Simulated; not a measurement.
# The substitutional impurity Ca_Si in Si3N4 (P6_3/m) at charge 0

How does the lattice of Si3N4 (P6_3/m) respond to Ca_Si at charge 0, and which states lie at the filling edge? The model is a cell of 126 host atoms with 1 Si taken out and 1 Ca put in.

Method: plane-wave PAW DFT, PBEsol; relaxation and single points of a defect supercell.

## Step 1: Starting point

The cell holds 126 atoms: 53 Si, 72 N and 1 Ca. Cell: a = 13.206 Å, b = 13.206 Å, c = 8.731 Å, α = 90.0°, β = 90.0°, γ = 120.0°. It derives from Si3N4 (space group P6_3/m). Nearest the centre at fractional (0.353, 0.473, 0.583): Ca44 at 0.00 Å, N62 at 1.73 Å, N113 at 1.74 Å, N71 at 1.74 Å, N67 at 1.74 Å, Si86 at 2.91 Å, Si2 at 2.91 Å, Si56 at 3.00 Å.

Known beforehand: the electronic dielectric constant, (4.29, 4.29, 4.37), and the static one, (8.29, 8.29, 8.25), from a response run on this crystal (DFPT, PBEsol) at that run's own cell.

The cell's shortest repeat is 8.7 Å.

The run is spin-polarised, with the moment locked to 2 μB.

## Step 2: Geometry, PBEsol

Random displacements of about 0.05 Å break the site symmetry at the start, so that the relaxation can reach a distorted minimum if there is one. Forces are taken at one point at (¼, ¼, ¼). The moment is locked at 2 μB to get this spin state; other moments, where tried, are runs of their own.

The input, q0_M2.relax/input.yaml:

```yaml
crystal:
  lattice:
    - [11.43668588, 6.60297367, 0.0]
    - [-11.43668588, 6.60297367, 0.0]
    - [0.0, 0.0, 2.91025578]
  atoms:
    - { symbol: Si, position: [0.01950046, 0.80655545, 0.75] }
    - { symbol: Si, position: [0.3528338, 0.47322211, 0.75] }
    - { symbol: Si, position: [0.68616713, 0.13988878, 0.75] }
    - { symbol: Si, position: [0.21294502, 0.01950046, 0.25] }
    - { symbol: Si, position: [0.54627835, 0.68616713, 0.25] }
    - { symbol: Si, position: [0.87961168, 0.3528338, 0.25] }
    - { symbol: Si, position: [0.13988878, 0.45372165, 0.25] }
    - { symbol: Si, position: [0.47322211, 0.12038832, 0.25] }
    - { symbol: Si, position: [0.80655545, 0.78705498, 0.25] }
    - { symbol: Si, position: [0.19344455, 0.21294502, 0.75] }
    - { symbol: Si, position: [0.52677789, 0.87961168, 0.75] }
    - { symbol: Si, position: [0.86011122, 0.54627835, 0.75] }
    - { symbol: Si, position: [0.12038832, 0.6471662, 0.75] }
    - { symbol: Si, position: [0.45372165, 0.31383287, 0.75] }
    - { symbol: Si, position: [0.78705498, 0.98049954, 0.75] }
    - { symbol: Si, position: [0.31383287, 0.86011122, 0.25] }
    - { symbol: Si, position: [0.6471662, 0.52677789, 0.25] }
    - { symbol: Si, position: [0.98049954, 0.19344455, 0.25] }
    - { symbol: "N", position: [0.0, 0.66666667, 0.75] }
    - { symbol: "N", position: [0.33333333, 0.33333333, 0.75] }
    - { symbol: "N", position: [0.66666667, 0.0, 0.75] }
    - { symbol: "N", position: [0.0, 0.33333333, 0.25] }
    - { symbol: "N", position: [0.33333333, 0.0, 0.25] }
    - { symbol: "N", position: [0.66666667, 0.66666667, 0.25] }
    - { symbol: "N", position: [0.21345843, 0.45653274, 0.75] }
    - { symbol: "N", position: [0.54679176, 0.12319941, 0.75] }
    - { symbol: "N", position: [0.8801251, 0.78986608, 0.75] }
    - { symbol: "N", position: [0.09025902, 0.8801251, 0.25] }
    - { symbol: "N", position: [0.42359235, 0.54679176, 0.25] }
    - { symbol: "N", position: [0.75692569, 0.21345843, 0.25] }
    - { symbol: "N", position: [0.12319941, 0.57640765, 0.25] }
    - { symbol: "N", position: [0.45653274, 0.24307431, 0.25] }
    - { symbol: "N", position: [0.78986608, 0.90974098, 0.25] }
    - { symbol: "N", position: [0.21013392, 0.09025902, 0.75] }
    - { symbol: "N", position: [0.54346726, 0.75692569, 0.75] }
    - { symbol: "N", position: [0.87680059, 0.42359235, 0.75] }
    - { symbol: "N", position: [0.1198749, 0.21013392, 0.25] }
    - { symbol: "N", position: [0.45320824, 0.87680059, 0.25] }
    - { symbol: "N", position: [0.78654157, 0.54346726, 0.25] }
    - { symbol: "N", position: [0.24307431, 0.78654157, 0.75] }
    - { symbol: "N", position: [0.57640765, 0.45320824, 0.75] }
    - { symbol: "N", position: [0.90974098, 0.1198749, 0.75] }
  supercell: [1, 1, 3]
  defects: [{ substitution: { at: 43, symbol: Ca } }]
basis:
  ecutwfc: 420
  xc_grid: 2
hamiltonian:
  xc: pbesol
  pseudopotentials: { kind: paw, paw: { folder: soft_1 }, xc_functional: pbe }
kpoints:
  mp_grid: { grid: [1, 1, 1], shift: [0.25, 0.25, 0.25] }
magnetization:
  spin_polarized: true
  initial_magnetization: 2
  spin_locking: { lock_magnetization: hard }
scf:
  occupations: { method: fixed }
  max_iter: 60
output:
  forces: true
  charged_corrections: { epsilon: [4.29, 4.29, 4.37], static_epsilon: [8.29, 8.29, 8.25] }
relax:
  f_tol: 0.02
  max_steps: 80
  random_displacement: { amplitude: 0.05, seed: 4465 }
checkpoint:
  write: "../q0_M2.relax.run"
  compress: false
  write_wavefunctions: true
  write_every: 100000
```

The run is started by

```console
> dft run input.yaml --threads 4 --pin off --max-ram 15073MiB --backend cpu --events-out ev --progress --plain --runs-dir out
```

Numbers of over 12 decimals in the logs are rounded to 6 here.

Log:

```text
[... repeated set-up lines and file paths are left out, and long positions are rounded to six places ...]
Engine: dft, x86_64-unknown-linux-gnu
Pseudopotentials: kind: paw
Pseudopotential: Si, paw, valence charge 4, recommended cutoff 420 eV (normal), soft_1/Si.paw
Pseudopotential: N, paw, valence charge 5, recommended cutoff 420 eV (normal), soft_1/N.paw
Pseudopotential: Ca, paw, valence charge 10, recommended cutoff 420 eV (normal), soft_1/Ca.paw
Functional definition: PBEsol
  exchange = pbesol_x
  correlation = pbesol_c
Crystal: 126 atoms, lattice volume = 1318.628 Å³
Basis set: ecut = 420 eV, 25805 PW (Γ), exchange–correlation on 180×180×120 points (8 copies of the dense FFT grid, shifted against one another)
Bands: 418, of which v1, the nominal top of the filled ones, is band 291 counted from 1 (290 counted from 0)
Symmetry: 1 space group operations
k-points: 1
Non-local potential: Si, projectors of the file, l = 0: 2, l = 1: 2, l = 2: 1
Non-local potential: N, projectors of the file, l = 0: 2, l = 1: 2, l = 2: 1
Non-local potential: Ca, projectors of the file, l = 0: 3, l = 1: 2, l = 2: 2
PAW form: soft (Blöchl's): semilocal exchange-correlation on the pseudo side does not see the compensation charge
PAW frozen core: Si, regenerated for the run's functional, and the local potential with it (the file was generated under x = pbe(κ = 0.804, μ = 0.219515), c = pbe(β = 0.066725))
PAW frozen core: N, regenerated for the run's functional, and the local potential with it (the file was generated under x = pbe(κ = 0.804, μ = 0.219515), c = pbe(β = 0.066725))
PAW frozen core: Ca, regenerated for the run's functional, and the local potential with it (the file was generated under x = pbe(κ = 0.804, μ = 0.219515), c = pbe(β = 0.066725))
PAW one-centre angular grid: Si, 110 points (default); XC on 64 Gauss nodes
PAW one-centre angular grid: N, 110 points (default); XC on 64 Gauss nodes
PAW one-centre angular grid: Ca, 110 points (default); XC on 64 Gauss nodes
Initial density: superposition of atomic densities (chi_scale 0.1, normalization cell, long waves kept (reshape's long-wave potential 0.40 eV rms))
Starting moments: Σ|m| = 2 μB on 126 of 126 sites
Initial wavefunctions: pseudopotential atomic-orbital guess
Functional: x = pbesol(κ = 0.804, μ = 0.123457), c = pbesol(β = 0.046)
SCF iter   1: F=—  HF=-62231.394435 eV  |F-HF|=—  |Δ(HF+E_count)|=         —  Δρ=7.50e-2 (↑7.50e-2 ↓7.41e-2)  dr2=3.62e2  dr2_m=1.77e-1  M=2.000 μB ∫|m|=2.024 μB  β_m=0.30  ethr=3.10e-3  ⟨swp⟩=7.0  Hψ=3897  notcnv=0  defer=246
preconditioner: auto → Resta (q_TF=auto, 2.381 Å⁻¹)  ε∞=3.6  [insulator: Δε(μ)=0.065 eV  Ē_g=15.189 eV  n_scr=282 (ndim 8)  ℏωp=24.5 eV  f_vac=0.008  ε∞_Penn≈3.6]
spin=Collinear: Resta preconditioning applied to the charge; magnetization (m = ρ↑ − ρ↓) channel mixes plain (no charge-response kernel on spin).
SCF iter   2: F=—  HF=-62146.904345 eV  |F-HF|=—  |Δ(HF+E_count)|=    8.45e1  Δρ=3.94e-2 (↑3.94e-2 ↓3.88e-2)  dr2=1.05e2  dr2_m=3.08e-2  M=2.000 μB ∫|m|=2.023 μB  β_m=0.45  ethr=3.10e-3  ⟨swp⟩=4.5  Hψ=2325  notcnv=0  defer=250
SCF iter   3: F=—  HF=-62120.779448 eV  |F-HF|=—  |Δ(HF+E_count)|=    2.61e1  Δρ=2.02e-2 (↑1.43e-2 ↓2.02e-2)  dr2=1.27e1  dr2_m=4.91e-1  M=2.000 μB ∫|m|=2.262 μB  β_m=0.56  ethr=3.10e-3  ⟨swp⟩=4.5  Hψ=2073  notcnv=0  defer=249
SCF iter   4: F=—  HF=-62119.088088 eV  |F-HF|=—  |Δ(HF+E_count)|=    1.69e0  Δρ=1.14e-2 (↑8.64e-3 ↓1.14e-2)  dr2=6.45e0  dr2_m=1.11e-1  M=2.000 μB ∫|m|=2.102 μB  β_m=0.54  ethr=2.19e-3  ⟨swp⟩=3.5  Hψ=1446  notcnv=0  defer=249
SCF iter   5: F=—  HF=-62118.867509 eV  |F-HF|=—  |Δ(HF+E_count)|=   2.21e-1  Δρ=6.77e-3 (↑3.40e-3 ↓6.77e-3)  dr2=1.81e0  dr2_m=1.02e-1  M=2.000 μB ∫|m|=2.171 μB  β_m=0.48  ethr=1.11e-3  ⟨swp⟩=3.0  Hψ=1297  notcnv=0  defer=249
SCF iter   6: F=—  HF=-62118.639361 eV  |F-HF|=—  |Δ(HF+E_count)|=   2.28e-1  Δρ=2.91e-3 (↑1.42e-3 ↓2.91e-3)  dr2=3.11e-1  dr2_m=3.11e-2  M=2.000 μB ∫|m|=2.127 μB  β_m=0.68  ethr=3.12e-4  ⟨swp⟩=3.5  Hψ=1035  notcnv=0  defer=250
SCF iter   7: F=—  HF=-62118.659469 eV  |F-HF|=—  |Δ(HF+E_count)|=   2.01e-2  Δρ=3.07e-3 (↑9.80e-4 ↓3.07e-3)  dr2=3.43e-1  dr2_m=1.88e-2  M=2.000 μB ∫|m|=2.099 μB  β_m=0.54  ethr=5.34e-5  ⟨swp⟩=4.0  Hψ=1314  notcnv=0  defer=250
SCF iter   8: F=—  HF=-62118.638382 eV  |F-HF|=—  |Δ(HF+E_count)|=   2.11e-2  Δρ=1.35e-3 (↑4.84e-4 ↓1.35e-3)  dr2=5.88e-2  dr2_m=4.55e-3  M=2.000 μB ∫|m|=2.094 μB  β_m=0.53  ethr=5.34e-5  ⟨swp⟩=3.5  Hψ=1179  notcnv=0  defer=250
SCF iter   9: F=—  HF=-62118.639584 eV  |F-HF|=—  |Δ(HF+E_count)|=   1.20e-3  Δρ=4.47e-4 (↑2.57e-4 ↓4.47e-4)  dr2=8.40e-3  dr2_m=3.95e-4  M=2.000 μB ∫|m|=2.092 μB  β_m=0.53  ethr=1.01e-5  ⟨swp⟩=3.0  Hψ=1107  notcnv=0  defer=250
SCF iter  10: F=—  HF=-62118.641098 eV  |F-HF|=—  |Δ(HF+E_count)|=   1.51e-3  Δρ=2.35e-4 (↑1.28e-4 ↓2.35e-4)  dr2=2.49e-3  dr2_m=8.69e-5  M=2.000 μB ∫|m|=2.091 μB  β_m=0.50  ethr=1.44e-6  ⟨swp⟩=2.0  Hψ=1419  notcnv=0  defer=250
SCF iter  11: F=—  HF=-62118.641936 eV  |F-HF|=—  |Δ(HF+E_count)|=   8.39e-4  Δρ=8.06e-5 (↑5.37e-5 ↓8.06e-5)  dr2=3.58e-4  dr2_m=1.23e-5  M=2.000 μB ∫|m|=2.091 μB  β_m=0.68  ethr=4.28e-7  ⟨swp⟩=2.0  Hψ=1102  notcnv=0  defer=250
SCF iter  12: F=—  HF=-62118.642467 eV  |F-HF|=—  |Δ(HF+E_count)|=   5.31e-4  Δρ=5.44e-5 (↑3.14e-5 ↓5.44e-5)  dr2=1.27e-4  dr2_m=5.13e-6  M=2.000 μB ∫|m|=2.092 μB  β_m=0.63  ethr=6.15e-8  ⟨swp⟩=2.0  Hψ=1030  notcnv=0  defer=250
SCF iter  13: F=—  HF=-62118.642540 eV  |F-HF|=—  |Δ(HF+E_count)|=   7.32e-5  Δρ=3.29e-5 (↑1.43e-5 ↓3.29e-5)  dr2=3.91e-5  dr2_m=2.22e-6  M=2.000 μB ∫|m|=2.092 μB  β_m=0.56  ethr=2.18e-8  ⟨swp⟩=2.0  Hψ=1168  notcnv=0  defer=250
SCF iter  14: F=—  HF=-62118.642547 eV  |F-HF|=—  |Δ(HF+E_count)|=   6.52e-6  Δρ=1.06e-5 (↑7.65e-6 ↓1.06e-5)  dr2=4.28e-6  dr2_m=2.82e-7  M=2.000 μB ∫|m|=2.092 μB  β_m=0.58  ethr=1.72e-9  ⟨swp⟩=2.0  Hψ=2593  notcnv=0
SCF iter  15: F=-62118.642549 eV  HF=-62118.642549 eV  |F-HF|=1.69e-7  |Δ(HF+E_count)|=   1.77e-6  Δρ=4.66e-6 (↑3.75e-6 ↓4.66e-6)  dr2=8.86e-7  dr2_m=4.30e-8  M=2.000 μB ∫|m|=2.092 μB  ethr=7.35e-10  ⟨swp⟩=3.0  Hψ=1764  notcnv=0
SCF 1 converged in 15 iterations: F = -62118.642549 eV  dr2 = 8.86e-7
  greatest PAW one-centre occupation: 0.997 electrons in one spin orbital (limit 2), on the Ca atom at site 43 (counted from 0), in its partial waves of l = 0
relax step   1: F+E_penalty+E_count = -62118.64254877 eV  Δ(F+E_penalty+E_count) = +0.000e0 eV  max|allowed force component| = 9.853e0 eV/Å  Δτ_max = 0.0000 Å  (15 SCF iters, dr2 threshold 1.00e-5 eV, accepted)
[...]
relax step  18: F+E_penalty+E_count = -62129.90417815 eV  Δ(F+E_penalty+E_count) = -1.133e-3 eV  max|allowed force component| = 7.297e-2 eV/Å  Δτ_max = 0.0424 Å  (10 SCF iters, dr2 threshold 1.77e-6 eV, accepted)
relax step  19: F+E_penalty+E_count = -62129.90383993 eV  Δ(F+E_penalty+E_count) = +3.382e-4 eV  max|allowed force component| = 8.831e-2 eV/Å  Δτ_max = 0.0477 Å  (10 SCF iters, dr2 threshold 2.61e-6 eV, rejected (line search))
relax step  20: F+E_penalty+E_count = -62129.90544702 eV  Δ(F+E_penalty+E_count) = -1.269e-3 eV  max|allowed force component| = 6.487e-2 eV/Å  Δτ_max = 0.0210 Å  (12 SCF iters, accepted)
relax step  21: F+E_penalty+E_count = -62129.90723702 eV  Δ(F+E_penalty+E_count) = -1.790e-3 eV  max|allowed force component| = 2.707e-2 eV/Å  Δτ_max = 0.0101 Å  (9 SCF iters, dr2 threshold 3.32e-6 eV, accepted)
relax step  22: F+E_penalty+E_count = -62129.90738736 eV  Δ(F+E_penalty+E_count) = -1.503e-4 eV  max|allowed force component| = 2.171e-2 eV/Å  Δτ_max = 0.0039 Å  (9 SCF iters, accepted)
relax step  23: F+E_penalty+E_count = -62129.90746800 eV  Δ(F+E_penalty+E_count) = -8.063e-5 eV  max|allowed force component| = 2.057e-2 eV/Å  Δτ_max = 0.0018 Å  (8 SCF iters, accepted)
SCF iter   1: F=—  HF=-62129.908241 eV  |F-HF|=—  |Δ(HF+E_count)|=         —  Δρ=2.00e-4 (↑1.22e-4 ↓2.00e-4)  dr2=1.12e-3  dr2_m=1.04e-4  M=2.000 μB ∫|m|=2.154 μB  β_m=0.30  ethr=1.78e-6  ⟨swp⟩=5.0  Hψ=1599  notcnv=0  defer=250
SCF iter   2: F=—  HF=-62129.908124 eV  |F-HF|=—  |Δ(HF+E_count)|=   1.17e-4  Δρ=1.31e-4 (↑8.65e-5 ↓1.31e-4)  dr2=2.96e-4  dr2_m=5.05e-5  M=2.000 μB ∫|m|=2.154 μB  β_m=0.38  ethr=1.92e-7  ⟨swp⟩=2.0  Hψ=1432  notcnv=0  defer=248
SCF iter   3: F=—  HF=-62129.908095 eV  |F-HF|=—  |Δ(HF+E_count)|=   2.88e-5  Δρ=7.58e-5 (↑5.60e-5 ↓7.58e-5)  dr2=1.17e-4  dr2_m=1.83e-5  M=2.000 μB ∫|m|=2.154 μB  β_m=0.57  ethr=5.09e-8  ⟨swp⟩=2.0  Hψ=1174  notcnv=0  defer=242
SCF iter   4: F=—  HF=-62129.908084 eV  |F-HF|=—  |Δ(HF+E_count)|=   1.11e-5  Δρ=5.63e-5 (↑1.41e-5 ↓5.63e-5)  dr2=9.28e-5  dr2_m=8.19e-6  M=2.000 μB ∫|m|=2.155 μB  β_m=0.46  ethr=2.01e-8  ⟨swp⟩=2.0  Hψ=1175  notcnv=0  defer=242
SCF iter   5: F=—  HF=-62129.907588 eV  |F-HF|=—  |Δ(HF+E_count)|=   4.95e-4  Δρ=1.60e-5 (↑7.85e-6 ↓1.60e-5)  dr2=6.28e-6  dr2_m=7.68e-7  M=2.000 μB ∫|m|=2.154 μB  β_m=0.49  ethr=1.59e-8  ⟨swp⟩=2.0  Hψ=1032  notcnv=0  defer=242
SCF iter   6: F=—  HF=-62129.907588 eV  |F-HF|=—  |Δ(HF+E_count)|=   2.16e-7  Δρ=6.84e-6 (↑3.85e-6 ↓6.84e-6)  dr2=1.20e-6  dr2_m=1.52e-7  M=2.000 μB ∫|m|=2.154 μB  β_m=0.52  ethr=1.08e-9  ⟨swp⟩=2.0  Hψ=1174  notcnv=0  defer=242
SCF iter   7: F=—  HF=-62129.907588 eV  |F-HF|=—  |Δ(HF+E_count)|=   5.83e-9  Δρ=2.30e-6 (↑1.62e-6 ↓2.30e-6)  dr2=1.50e-7  dr2_m=1.87e-8  M=2.000 μB ∫|m|=2.154 μB  β_m=0.56  ethr=2.07e-10  ⟨swp⟩=2.0  Hψ=1176  notcnv=0  defer=242
iter 8 did not close the SCF: its close was put off for a magnetic moment that had not settled (scf_convergence_deferred on its scf_iter line)
SCF iter   8: F=-62129.907588 eV  HF=-62129.907588 eV  |F-HF|=5.22e-9  |Δ(HF+E_count)|=   1.47e-8  Δρ=9.70e-7 (↑7.35e-7 ↓9.70e-7)  dr2=3.13e-8  dr2_m=2.75e-9  M=2.000 μB ∫|m|=2.154 μB  β_m=0.61  ethr=1.72e-11  ⟨swp⟩=3.0  Hψ=2006  notcnv=0
SCF iter   9: F=-62129.907588 eV  HF=-62129.907588 eV  |F-HF|=6.55e-10  |Δ(HF+E_count)|=   6.58e-9  Δρ=3.54e-7 (↑2.46e-7 ↓3.54e-7)  dr2=4.85e-9  dr2_m=1.89e-10  M=2.000 μB ∫|m|=2.154 μB  ethr=5.38e-12  ⟨swp⟩=1.0  Hψ=2020  notcnv=0
SCF 24 converged in 9 iterations: F = -62129.907588 eV  dr2 = 4.85e-9
relax step  24: F+E_penalty+E_count = -62129.90758816 eV  Δ(F+E_penalty+E_count) = -1.202e-4 eV  max|allowed force component| = 1.747e-2 eV/Å  Δτ_max = 0.0058 Å  (9 SCF iters, accepted)
NSCF: frozen V_eff on 1 k-points
the band table was solved once a step of the walk had ended and its energy, with any forces and stress, was formed, with the checks that follow a solve (4336 applications of the Hamiltonian). They found nothing against the state; [...]
SCF converged after 9 iterations
Stability checked in part: among states of this total moment the steps that led to this state did not find it unstable. No probe was made; neither looks for a lower state of another moment (fixed_total_moment; see scf.lower_state_search)
Magnetization: 2.0000 μB (292.0000 up, 290.0000 down)
Absolute magnetization: 2.1580 μB (∫|ρ↑−ρ↓|, with the PAW one-centre terms)
Spin contamination: 0.0038 ħ² per cell (⟨S²⟩ above its minimum at these occupations)
Per-site moments (μB) at R_I (Å): [(0.000385493, 0.710712), (9.133758610126195e-5, 0.681716), (4.900654462670671e-5, 0.708253), [... 123 left out ...]
Free energy (F): -62129.907588 eV
Harris-Foulkes:  -62129.907588 eV  (|F-HF|=6.55e-10)
Internal energy: -62129.907588 eV  (E = F + TS)
E sigma→0 (E₀):  -62129.907588 eV
Fermi energy:    8.001884 (↑ 7.985731, ↓ 8.001884) eV
--- Per-component energies (eV) ---
  E_band       = 397.663646
  E_kinetic    = 12185.559525
  E_local      = -18948.299628  (includes V_loc(G=0)·N_el)
  E_nonlocal   = 3751.466141
  E_hartree    = 6665.184877
  E_xc         = -7451.412092
  E_vxc        = -8250.321566  (∫ρ·V_xc dr)
  E_paw        = -36143.270054  (= ΣΔE_a)
  E_vpaw       = -1671.175268  (= ΣTr[D̂ρ^β])
  E_aug_tail   = 0.064779  (compensation charges beyond the density's cutoff)
  E_ewald      = -22193.015762
  E_core_change = 3.814626  (= ΣΔE_core)
  E_smearing   = -0.000000  (= −TS)
  E_closure    = -0.000000  (closes the sum)
  Σ components = -62129.907588   (vs F -62129.907588, Δ=0.00e0)
--- Forces (eV/Å), atoms counted from 1 ---
  atom   1  Si     0.00010435    -0.00022204    -0.00155145
  atom   2  Si    -0.00118522    -0.00499903    -0.00101073
  [... 41 atoms left out ...]
  atom  44  Ca    -0.00063390    -0.00052878     0.00394767
  [... 2 atoms left out ...]
  atom  47  Si    -0.00066019     0.00302204     0.00221976
  [... 4 atoms left out ...]
  atom  52  Si    -0.00264448     0.00371685     0.00835250
  [... 3 atoms left out ...]
  atom  56  Si    -0.00050424    -0.00502481     0.00546085
  [... 5 atoms left out ...]
  atom  62  N      0.00069448     0.00462968    -0.01746517
  [... 4 atoms left out ...]
  atom  67  N      0.00326879     0.00280179     0.00147490
  [... 3 atoms left out ...]
  atom  71  N      0.00005406     0.00612079     0.00036869
  [... 14 atoms left out ...]
  atom  86  Si     0.00243102    -0.00573870     0.00091371
  [... 26 atoms left out ...]
  atom 113  N     -0.00279208     0.00433034    -0.00258382
  [... 13 atoms left out ...]
  max |Σ_I F_I| component: 4.93e-5 eV/Å
--- Band table (eV) ---
  k-point 0 ↑: bands = ["-28.8324", "-10.6747", "-10.5156", "-10.3800", [... 410 left out ...] "17.1702", "17.1772", "17.2192", "17.2519"]
  k-point 0 ↓: bands = ["-28.8040", "-10.5675", "-10.4874", "-10.3547", [... 410 left out ...] "17.1822", "17.1870", "17.2320", "17.2630"]
--- Relaxed structure (24 steps of the walk, 22 accepted, 0 SCFs on fresh bases) ---
  F+E_penalty+E_count = -62129.90758816 eV   max|allowed force component| = 1.747e-2 eV/Å
  atoms:
    - { symbol: Si, position: [0.017808, 0.805154, 0.247778] }
    - { symbol: Si, position: [0.354329, 0.479647, 0.246980] }
    [... 41 atoms left out ...]
    - { symbol: Ca, position: [0.359030, 0.451856, 0.579888] }
    [... 2 atoms left out ...]
    - { symbol: Si, position: [0.552032, 0.693720, 0.412051] }
    [... 4 atoms left out ...]
    - { symbol: Si, position: [0.179117, 0.193966, 0.584486] }
    [... 3 atoms left out ...]
    - { symbol: Si, position: [0.462880, 0.304081, 0.585356] }
    [... 5 atoms left out ...]
    - { symbol: N, position: [0.323881, 0.275875, 0.589394] }
    [... 4 atoms left out ...]
    - { symbol: N, position: [0.195308, 0.452756, 0.583301] }
    [... 3 atoms left out ...]
    - { symbol: N, position: [0.436441, 0.561764, 0.389822] }
    [... 14 atoms left out ...]
    - { symbol: Si, position: [0.354342, 0.479033, 0.918166] }
    [... 26 atoms left out ...]
    - { symbol: N, position: [0.436205, 0.559526, 0.773919] }
    [... 13 atoms left out ...]
```

It took 29 min on 4 threads of Intel Xeon Platinum 8259CL at 2.50GHz (Skylake/Cascade Lake), shared host; peak memory 5.7 GiB.

The steps of the relaxation (22 of 24):

| step | energy less that of the first step (eV) | largest force component (eV/Å) |
| --- | --- | --- |
| 1 | 0.0000 | 9.8526 |
| 2 | -7.2152 | 5.5193 |
| 3 | -10.9310 | 1.0301 |
| 4 | -11.0574 | 0.7283 |
| 5 | -11.2129 | 0.2749 |
| 6 | -11.2171 | 0.3229 |
| 8 | -11.2428 | 0.0273 |
| 9 | -11.2433 | 0.0336 |
| 10 | -11.2439 | 0.0246 |
| 11 | -11.2443 | 0.0207 |
| 12 | -11.2447 | 0.0223 |
| 13 | -11.2457 | 0.0414 |
| 14 | -11.2266 | 0.2308 |
| 15 | -11.2477 | 0.0477 |
| 16 | -11.2553 | 0.0857 |
| 17 | -11.2605 | 0.0600 |
| 19 | -11.2613 | 0.0883 |
| 20 | -11.2629 | 0.0649 |
| 21 | -11.2647 | 0.0271 |
| 22 | -11.2648 | 0.0217 |
| 23 | -11.2649 | 0.0206 |
| 24 | -11.2650 | 0.0175 |

Relaxation steps 14, 19 were tried and not accepted.

The atoms that moved most (Å, from the sites as typed, ahead of the random displacement, the mean shift of all atoms taken out):

| atom | dx | dy | dz | length |
| --- | --- | --- | --- | --- |
| N62 | 0.551 | -0.442 | 0.050 | 0.708 |
| Ca44 | 0.317 | -0.100 | -0.033 | 0.334 |
| N71 | -0.023 | 0.184 | -0.237 | 0.301 |
| N76 | 0.011 | -0.288 | -0.007 | 0.289 |
| N113 | 0.000 | 0.167 | 0.206 | 0.265 |
| Si52 | 0.055 | -0.220 | 0.007 | 0.227 |
| Si56 | 0.218 | -0.004 | 0.015 | 0.218 |
| N67 | -0.163 | -0.145 | -0.003 | 0.218 |

The largest force component ends at 0.0175 eV/Å, within the tolerance of 0.02 eV/Å. The energy fell by 11.27 eV, counted from the randomly displaced start.

Neighbours of Ca44 at the end:

| atom | distance (Å) |
| --- | --- |
| N71 | 2.103 |
| N113 | 2.117 |
| N62 | 2.132 |
| N67 | 2.168 |
| N83 | 2.757 |
| Si56 | 2.893 |
| Si2 | 2.934 |
| Si86 | 2.980 |
| Si52 | 3.026 |

(Continued in part 2 of 2.)

[Logs are printed without paths, hosts, clocks, repeated set-up lines and the standing remarks that a program may print on its own settings, such as how far it seeks lower states.]

[Hosts, paths, dates, database ids (printed as entryN), source tags and the programs' standing remarks are cut or masked in the printed files.]

[A defect's name tells the site on which it was built; relaxed atoms can leave that site.]

[For some hosts the program warned that the k-mesh of the response run may be too coarse for force constants and the static dielectric constant; such warnings are not shown here.]
